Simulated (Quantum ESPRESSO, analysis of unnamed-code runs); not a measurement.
# SnO2 (P4_2/mnm):F_O (−1), modes by finite differences (Quantum ESPRESSO)

Aim: the highest vibrational modes at F_O in SnO2 (P4_2/mnm), charge −1, from forces under small displacements. Model: a cell of 72 host atoms with 1 O taken out and 1 F put in.

Main program and level: Quantum ESPRESSO 7.5; Quantum ESPRESSO plane-wave DFT, PBE, GBRV 1.5 PBE potentials; relaxation and finite-displacement force constants of a defect supercell.

## 1. Set-up

The cell holds 72 atoms: 24 Sn, 47 O and 1 F. Cell: a = 9.635 Å, b = 9.635 Å, c = 9.709 Å, α = 90.0°, β = 90.0°, γ = 90.0°. It derives from SnO2. Nearest the centre at fractional (0.403, 0.597, 0.500): F28 at 0.01 Å, Sn62 at 2.09 Å, Sn25 at 2.09 Å, Sn68 at 2.10 Å, O45 at 2.65 Å, O71 at 2.94 Å, O12 at 2.95 Å, O35 at 2.95 Å. The cell carries charge −1.

The host's cell was relaxed beforehand at this level; the supercell's shortest repeat is 9.6 Å, and it is sampled at the zone centre.

## 2. Relaxation

Harmonic modes want a structure without forces; the start is slightly displaced and has no symmetry.

pw.in

```
&CONTROL
  calculation = 'relax'
  prefix = 'pwscf'
  outdir = './tmp'
  pseudo_dir = './pseudo'
  tprnfor = .true.
  disk_io = 'low'
  nstep = 90
  forc_conv_thr = 0.00047
  etot_conv_thr = 0.0001
/
&SYSTEM
  ibrav = 0
  nat = 72
  ntyp = 3
  ecutwfc = 45
  ecutrho = 360
  nbnd = 321
  occupations = 'smearing'
  smearing = 'fd'
  degauss = 0.00073499
  tot_charge = -1
  nosym = .true.
/
&ELECTRONS
  conv_thr = 7d-08
  electron_maxstep = 100
  mixing_beta = 0.5
/
&IONS
  ion_dynamics = 'bfgs'
/
ATOMIC_SPECIES
Sn   118.7100 sn_pbe_v1.4.uspp.F.UPF
O     15.9990 o_pbe_v1.2.uspp.F.UPF
F     18.9984 f_pbe_v1.4.uspp.F.UPF
CELL_PARAMETERS angstrom
   9.6352596143    0.0000000000    0.0000000000
   0.0000000000    9.6352596143    0.0000000000
   0.0000000000    0.0000000000    9.7089986601
ATOMIC_POSITIONS angstrom
Sn     2.4088333559    2.4132960866    1.6140543755
Sn    -0.0133588776   -0.0068200618   -0.0148746983
O      0.9331683054    3.9054668845    1.6107833456
[... 3 atom lines left out ...]
Sn     2.3802965625    2.3894718375    4.8268733045
[... 1 atom line left out ...]
O      0.9346174177    3.8825596916    4.8167479344
O      3.8772832624    0.9315386372    4.8561989648
[... 1 atom line left out ...]
O      3.3289484963    3.3569945343    3.2242198666
[... 2 atom lines left out ...]
O      0.9138903140    3.8865057592    8.1112145681
[... 2 atom lines left out ...]
O      3.3230917214    3.3421987984    6.4813161171
Sn     2.4059831717    7.2366883647    1.6171686835
[... 2 atom lines left out ...]
O      3.8675557379    5.7412064346    1.6152235038
[... 2 atom lines left out ...]
Sn     2.4018673556    7.2249854068    4.8733545547
Sn     0.0103410585    4.8127216059    3.2308042483
O      0.9285132204    8.7258464040    4.8480789559
F      3.8808084500    5.7551847945    4.8526877734
O      1.4735894888    6.2774675522    3.2361600647
O      3.3344273366    8.1762027787    3.2461292142
Sn     2.4084527494    7.2364704261    8.0857341735
Sn     0.0157818954    4.8175488137    6.4814165087
[... 1 atom line left out ...]
O      3.8548337216    5.7453288054    8.0773333026
O      1.4790095442    6.3278499088    6.4601899257
O      3.3317219011    8.1617919213    6.4800609728
[... 2 atom lines left out ...]
O      5.7504252612    3.8695463865    1.6220640299
[... 3 atom lines left out ...]
Sn     7.1945162051    2.4215140314    4.8283078829
Sn     4.8289808847   -0.0126824555    3.2480177530
O      5.7518602266    3.8623111317    4.8732365613
[... 4 atom lines left out ...]
Sn     4.8153184936    0.0144888243    6.4728656423
O      5.7394799056    3.8804633769    8.0824287510
[... 5 atom lines left out ...]
O      5.7495442997    8.7040650906    1.6068817713
[... 3 atom lines left out ...]
Sn     7.2198275327    7.2188252962    4.8639505689
Sn     4.8131017931    4.8153581524    3.2366662100
O      5.7675435833    8.7132011276    4.8602383341
O      8.6945398921    5.7291664277    4.8687422790
O      6.3086752664    6.2920679334    3.2444611443
[... 2 atom lines left out ...]
Sn     4.8305556533    4.8250387883    6.4857700601
O      5.7780810831    8.7252601451    8.0736545631
[... 1 atom line left out ...]
O      6.2939924785    6.3067744715    6.4480088131
O      8.1270611553    8.1626003474    6.4733315617
K_POINTS gamma
```

Started as:

```
$ OMP_NUM_THREADS=1 mpirun -n 4 pw.x -in pw.in > pw.out
```

Log:

```text
[shortened: banners, details of potentials and solvers, and blank lines are left out]
     gamma-point specific algorithms are used
     one sub-group per band group will be used
     scalapack distributed-memory algorithm (size of sub-group:  2*  2 procs)
     bravais-lattice index     =            0
     lattice parameter (alat)  =      18.2080  a.u.
     unit-cell volume          =    6082.7208 (a.u.)^3
     number of atoms/cell      =           72
     number of atomic types    =            3
     number of electrons       =       626.00
     number of Kohn-Sham states=          321
     kinetic-energy cutoff     =      45.0000  Ry
     charge density cutoff     =     360.0000  Ry
     scf convergence threshold =      7.0E-08
     mixing beta               =       0.5000
     number of iterations used =            8  plain     mixing
     energy convergence thresh.=      1.0E-04
     force convergence thresh. =      4.7E-04
     Exchange-correlation=  SLA  PW   PBX  PBC
                           (   1   4   3   4   0   0   0)
     nstep                     =           90
     crystal axes: (cart. coord. in units of alat)
               a(1) = (   1.000000   0.000000   0.000000 )
               a(2) = (   0.000000   1.000000   0.000000 )
               a(3) = (   0.000000   0.000000   1.007653 )
     PseudoPot. # 1 for Sn read from file:
     sn_pbe_v1.4.uspp.F.UPF
     Pseudo is Ultrasoft + core correction, Zval = 14.0
[...]
PseudoPot. # 2 for O  read from file:
     o_pbe_v1.2.uspp.F.UPF
     Pseudo is Ultrasoft + core correction, Zval =  6.0
[...]
PseudoPot. # 3 for F  read from file:
     f_pbe_v1.4.uspp.F.UPF
     Pseudo is Ultrasoft, Zval =  7.0
     atomic species   valence    mass     pseudopotential
     Sn               14.00   118.71000     Sn( 1.00)
     O                 6.00    15.99900     O ( 1.00)
     F                 7.00    18.99840     F ( 1.00)
     No symmetry found
     site n.     atom                  positions (alat units)
         1        Sn     tau(   1) = (   0.2500019   0.2504651   0.1675154  )
         2        Sn     tau(   2) = (  -0.0013865  -0.0007078  -0.0015438  )
         3        O      tau(   3) = (   0.0968493   0.4053307   0.1671759  )
         4        O      tau(   4) = (   0.4022784   0.0975183   0.1684978  )
[...]
number of k points=     1  Fermi-Dirac smearing, width (Ry)=  0.0007
                       cart. coord. in units 2pi/alat
        k(    1) = (   0.0000000   0.0000000   0.0000000), wk =   2.0000000
     Dense  grid:   350772 G-vectors     FFT dimensions: ( 120, 120, 120)
     Smooth grid:   124002 G-vectors     FFT dimensions: (  80,  80,  80)
     Check: negative core charge=   -0.000001
     starting charge     600.9988, renormalised to     626.0000
     Self-consistent Calculation
     iteration #  1     ecut=    45.00 Ry     beta= 0.50
     total energy              =   -5382.70199339 Ry
     estimated scf accuracy    <      20.85956267 Ry
     iteration #  2     ecut=    45.00 Ry     beta= 0.50
     total energy              =   -5388.72556756 Ry
     estimated scf accuracy    <       3.63172493 Ry
     iteration #  3     ecut=    45.00 Ry     beta= 0.50
     total energy              =   -5389.19680292 Ry
     estimated scf accuracy    <       0.23316111 Ry
[...]
[... 109 further cycles ...]
[...]
estimated scf accuracy    <       0.00000003 Ry
     iteration #  5     ecut=    45.00 Ry     beta= 0.50
     total energy              =   -5389.32279249 Ry
     estimated scf accuracy    <          8.1E-09 Ry
     iteration #  6     ecut=    45.00 Ry     beta= 0.50
     total energy              =   -5389.32279249 Ry
     estimated scf accuracy    <          9.8E-10 Ry
     iteration #  7     ecut=    45.00 Ry     beta= 0.50
     End of self-consistent calculation
          k = 0.0000 0.0000 0.0000 ( 15552 PWs)   bands (ev):
   -14.9147 -12.2249 -12.1493 -12.1190 -12.0523 -12.0520 -12.0507 -11.9644
   -11.9436 -11.9403 -11.9352 -11.9122 -11.8885 -11.8788 -11.8678 -11.8438
   -11.8347 -11.8333 -11.8034 -11.7843 -11.7708 -11.7655 -11.7446 -11.7442
   -11.7391 -11.7204 -11.6509 -11.6312 -11.6017 -11.5987 -11.5588 -11.5089
[...]
13.1931
     the Fermi energy is     9.7546 ev
!    total energy              =   -5389.32279249 Ry
     estimated scf accuracy    <          2.4E-10 Ry
     smearing contrib. (-TS)   =      -0.00000000 Ry
     internal energy E=F+TS    =   -5389.32279249 Ry
     The total energy is F=E-TS. E is the sum of the following terms:
     one-electron contribution =   -1671.78729306 Ry
     hartree contribution      =    1314.65723849 Ry
     xc contribution           =   -1391.89445511 Ry
     ewald contribution        =   -3640.29828282 Ry
     convergence has been achieved in   7 iterations
     Forces acting on atoms (cartesian axes, Ry/au):
     atom    1 type  1   force =    -0.00016240    0.00009522   -0.00015508
     atom    2 type  1   force =    -0.00017641    0.00017832    0.00005644
     atom    3 type  2   force =     0.00007432   -0.00023446    0.00018252
     atom    4 type  2   force =    -0.00001680   -0.00012567    0.00011471
[...]
Total force =     0.002345     Total SCF correction =     0.000058
     Energy error            =      1.4E-05 Ry
     Gradient error          =      5.8E-04 Ry/Bohr
     number of scf cycles    =  15
     number of bfgs steps    =  14
     energy             old  =   -5389.3227789591 Ry
     energy             new  =   -5389.3227924932 Ry
     CASE: energy            _new < energy            _old
     new trust radius        =       0.0016866576 bohr
     new conv_thr            =       0.0000000007 Ry
ATOMIC_POSITIONS (angstrom)
Sn               2.4011358841        2.4120121400        1.6152557043
Sn               0.0241302168       -0.0286090140       -0.0015682041
O                0.9366922591        3.8927421241        1.6212532243
O                3.8714827130        0.9347492530        1.6224733503
[...]
Check: negative core charge=   -0.000001
     Self-consistent Calculation
     iteration #  1     ecut=    45.00 Ry     beta= 0.50
     total energy              =   -5389.32279913 Ry
     estimated scf accuracy    <       0.00000411 Ry
     iteration #  2     ecut=    45.00 Ry     beta= 0.50
     total energy              =   -5389.32279958 Ry
     estimated scf accuracy    <       0.00000054 Ry
     iteration #  3     ecut=    45.00 Ry     beta= 0.50
     total energy              =   -5389.32279971 Ry
     estimated scf accuracy    <       0.00000013 Ry
     iteration #  4     ecut=    45.00 Ry     beta= 0.50
     total energy              =   -5389.32279974 Ry
     estimated scf accuracy    <       0.00000001 Ry
     iteration #  5     ecut=    45.00 Ry     beta= 0.50
     total energy              =   -5389.32279974 Ry
     estimated scf accuracy    <          3.8E-09 Ry
     iteration #  6     ecut=    45.00 Ry     beta= 0.50
     End of self-consistent calculation
          k = 0.0000 0.0000 0.0000 ( 15552 PWs)   bands (ev):
   -14.9128 -12.2248 -12.1497 -12.1189 -12.0528 -12.0517 -12.0505 -11.9646
   -11.9438 -11.9402 -11.9355 -11.9119 -11.8887 -11.8789 -11.8680 -11.8438
   -11.8346 -11.8334 -11.8035 -11.7843 -11.7707 -11.7654 -11.7448 -11.7446
   -11.7391 -11.7201 -11.6508 -11.6312 -11.6017 -11.5983 -11.5589 -11.5090
[...]
13.1929
     the Fermi energy is     9.7547 ev
!    total energy              =   -5389.32279975 Ry
     estimated scf accuracy    <          4.3E-10 Ry
     smearing contrib. (-TS)   =      -0.00000000 Ry
     internal energy E=F+TS    =   -5389.32279975 Ry
     The total energy is F=E-TS. E is the sum of the following terms:
     one-electron contribution =   -1671.79824668 Ry
     hartree contribution      =    1314.66292576 Ry
     xc contribution           =   -1391.89469966 Ry
     ewald contribution        =   -3640.29277916 Ry
     convergence has been achieved in   6 iterations
     Forces acting on atoms (cartesian axes, Ry/au):
     atom    1 type  1   force =    -0.00015320    0.00011368   -0.00000106
     atom    2 type  1   force =    -0.00011537    0.00012528    0.00000051
     atom    3 type  2   force =     0.00009111   -0.00027310    0.00006855
     atom    4 type  2   force =    -0.00006223   -0.00003997   -0.00000124
[...]
Total force =     0.001724     Total SCF correction =     0.000086
     Energy error            =      7.3E-06 Ry
     Gradient error          =      3.2E-04 Ry/Bohr
     bfgs converged in  16 scf cycles and  15 bfgs steps
     (criteria: energy <  1.0E-04 Ry, force <  4.7E-04 Ry/Bohr)
     End of BFGS Geometry Optimization
     Final energy             =   -5389.3227997453 Ry
Begin final coordinates
ATOMIC_POSITIONS (angstrom)
Sn               2.4011358841        2.4120121400        1.6152557043
Sn               0.0241302168       -0.0286090140       -0.0015682041
O                0.9366922591        3.8927421241        1.6212532243
O                3.8714827130        0.9347492530        1.6224733503
[...]
End final coordinates
   JOB DONE.
```

Wall time 19 min (4 MPI ranks of Arm Neoverse V1, shared host); peak memory 2.1 GiB.

Relaxation path:

```csv
step,energy less that of the first step (eV)
0,0.0000
1,-0.7507
2,-0.9248
3,-1.0016
4,-1.0288
5,-1.0417
6,-1.0495
7,-1.0539
8,-1.0569
9,-1.0587
10,-1.0597
11,-1.0604
12,-1.0608
13,-1.0612
14,-1.0613
15,-1.0614
```

The atoms that moved most (Å):

```csv
atom,dx,dy,dz,length
Sn25,-0.102,0.108,-0.020,0.150
Sn62,0.079,-0.077,-0.077,0.134
Sn68,0.061,-0.086,0.061,0.122
O51,0.037,-0.025,0.062,0.077
O39,0.025,-0.015,-0.061,0.068
O27,-0.052,0.031,0.005,0.061
Sn8,-0.029,0.046,-0.019,0.058
O45,-0.028,0.045,-0.020,0.057
```

First to last step the energy falls by 1.061 eV; the largest move, 0.15 Å, is that of Sn25.

## 3. Displaced atoms

Forces at +u and −u give one row of force constants by a central difference; the threshold is tighter, since small differences of forces are read.

4 atoms, the light atom and those nearest to it (Sn25, F28, Sn62 and Sn68) are moved by ±0.015 Å along x, y and z, one at a time: 24 runs. The first:

pw.in

```
&CONTROL
  calculation = 'scf'
  prefix = 'pwscf'
  outdir = './tmp'
  pseudo_dir = './pseudo'
  tprnfor = .true.
  disk_io = 'low'
/
&SYSTEM
  ibrav = 0
  nat = 72
  ntyp = 3
  ecutwfc = 45
  ecutrho = 360
  nbnd = 321
  occupations = 'smearing'
  smearing = 'fd'
  degauss = 0.00073499
  tot_charge = -1
  nosym = .true.
/
&ELECTRONS
  conv_thr = 1d-09
  electron_maxstep = 100
  mixing_beta = 0.5
  startingpot = 'file'
  startingwfc = 'file'
/
ATOMIC_SPECIES
Sn   118.7100 sn_pbe_v1.4.uspp.F.UPF
O     15.9990 o_pbe_v1.2.uspp.F.UPF
F     18.9984 f_pbe_v1.4.uspp.F.UPF
CELL_PARAMETERS angstrom
   9.6352596143    0.0000000000    0.0000000000
   0.0000000000    9.6352596143    0.0000000000
   0.0000000000    0.0000000000    9.7089986601
ATOMIC_POSITIONS angstrom
Sn     2.4011358841    2.4120121400    1.6152557043
Sn     0.0241302168   -0.0286090140   -0.0015682041
[... 22 atom lines left out ...]
Sn     2.3147003421    7.3333276049    4.8529071910
[... 2 atom lines left out ...]
F      3.8579520096    5.7730826363    4.8528801922
[... 16 atom lines left out ...]
O      5.7236943727    3.9075260346    4.8533577989
[... 16 atom lines left out ...]
Sn     4.8918067508    4.7384280029    3.1601407113
[... 5 atom lines left out ...]
Sn     4.8915054941    4.7385566820    6.5462973436
[... 2 atom lines left out ...]
O      6.2576591061    6.2851050118    6.4587511448
O      8.1487227649    8.1640902066    6.4733943462
K_POINTS gamma
```

Log:

```text
[shortened: banners, details of potentials and solvers, and blank lines are left out]
[banner, memory and clock lines left out]
     gamma-point specific algorithms are used
     one sub-group per band group will be used
     bravais-lattice index     =            0
     lattice parameter (alat)  =      18.2080  a.u.
     unit-cell volume          =    6082.7208 (a.u.)^3
     number of atoms/cell      =           72
     number of atomic types    =            3
     number of electrons       =       626.00
     number of Kohn-Sham states=          321
     kinetic-energy cutoff     =      45.0000  Ry
     charge density cutoff     =     360.0000  Ry
     scf convergence threshold =      1.0E-09
     mixing beta               =       0.5000
     number of iterations used =            8  plain     mixing
     Exchange-correlation=  SLA  PW   PBX  PBC
                           (   1   4   3   4   0   0   0)
     crystal axes: (cart. coord. in units of alat)
[...]
Check: negative core charge=   -0.000001
     The initial density is read from file :
     ./tmp/pwscf.save/charge-density
     Self-consistent Calculation
     iteration #  1     ecut=    45.00 Ry     beta= 0.50
     total energy              =   -5389.30867404 Ry
     estimated scf accuracy    <       0.07960863 Ry
     iteration #  2     ecut=    45.00 Ry     beta= 0.50
[...]
total energy              =   -5389.32263526 Ry
     estimated scf accuracy    <       0.00000001 Ry
     iteration # 12     ecut=    45.00 Ry     beta= 0.50
[...]
k = 0.0000 0.0000 0.0000 ( 15552 PWs)   bands (ev):
   -14.9640 -12.2269 -12.1529 -12.1092 -12.0554 -12.0552 -12.0535 -11.9603
[...]
the Fermi energy is    11.5207 ev
!    total energy              =   -5389.32263527 Ry
     estimated scf accuracy    <          1.3E-10 Ry
[...]
convergence has been achieved in  12 iterations
     Forces acting on atoms (cartesian axes, Ry/au):
     atom    1 type  1   force =    -0.00047875    0.00016546    0.00004186
[...]
Total force =     0.014270     Total SCF correction =     0.000032
```

Run time: 87 s. Hardware: 4 MPI ranks; peak memory 1.9 GiB; 5.8 min of CPU time.

Force on F28 when it is itself moved (eV/Å):

```csv
move,Fx,Fy,Fz
−x,0.0915,-0.0553,0.0003
+x,-0.0899,0.0513,0.0003
−y,-0.0525,0.0888,0.0003
+y,0.0541,-0.0927,0.0002
−z,-0.0006,-0.0006,0.0804
+z,-0.0005,-0.0007,-0.0798
```

The 24 runs took 35 min together.

## 4. The modes

The force constants among the moved atoms are symmetrised, corrected on the diagonal by the sum over all atoms, weighted by the masses and diagonalised.

Frequencies (cm⁻¹): 180, 184, 194, 207, 221, 230, 235, 235, 260, 285, 286, 374.

The highest, neighbours within 1.3 cm⁻¹ together:

```csv
mode (cm⁻¹),modes,mostly on,share
374,1,F28,0.97
286,1,F28,0.75
285,1,3 Sn atoms,1.00
260,1,Sn25,0.85
235,2,3 Sn atoms,0.97
230,1,2 Sn atoms,0.89
221,1,2 Sn atoms,1.00
207,1,Sn25,0.90
```

## 5. Results

```
atoms displaced      : 4
highest modes        : 374, 286, 285, 260 cm⁻¹
highest mode lies on : F28, share 0.97
```

What this shows: The highest mode lies at 374 cm⁻¹, with a share of 0.97 on F28. In the relaxed cell the nearest neighbours of F28 are Sn25 at 2.21 Å, Sn62 at 2.24 Å and Sn68 at 2.24 Å. The host's spectrum isn't part of this session; modes inside it are discrete here only because the other atoms are held. The runs told in this session's steps took 54 min of wall time together, on 4 MPI ranks. Limits: harmonic modes at zero temperature, one cell at the zone centre, and PBE's own bond lengths, which move frequencies by a few per cent; hydrogen in a bridge or a short hydrogen bond is strongly anharmonic, and modes on the outer displaced atoms depend on the cut.

[Logs are printed without paths, hosts, clocks, repeated set-up lines and the standing remarks that a program may print on its own settings, such as how far it seeks lower states.]

[Hosts, paths, dates, database ids (printed as entryN), source tags and the programs' standing remarks are cut or masked in the printed files.]
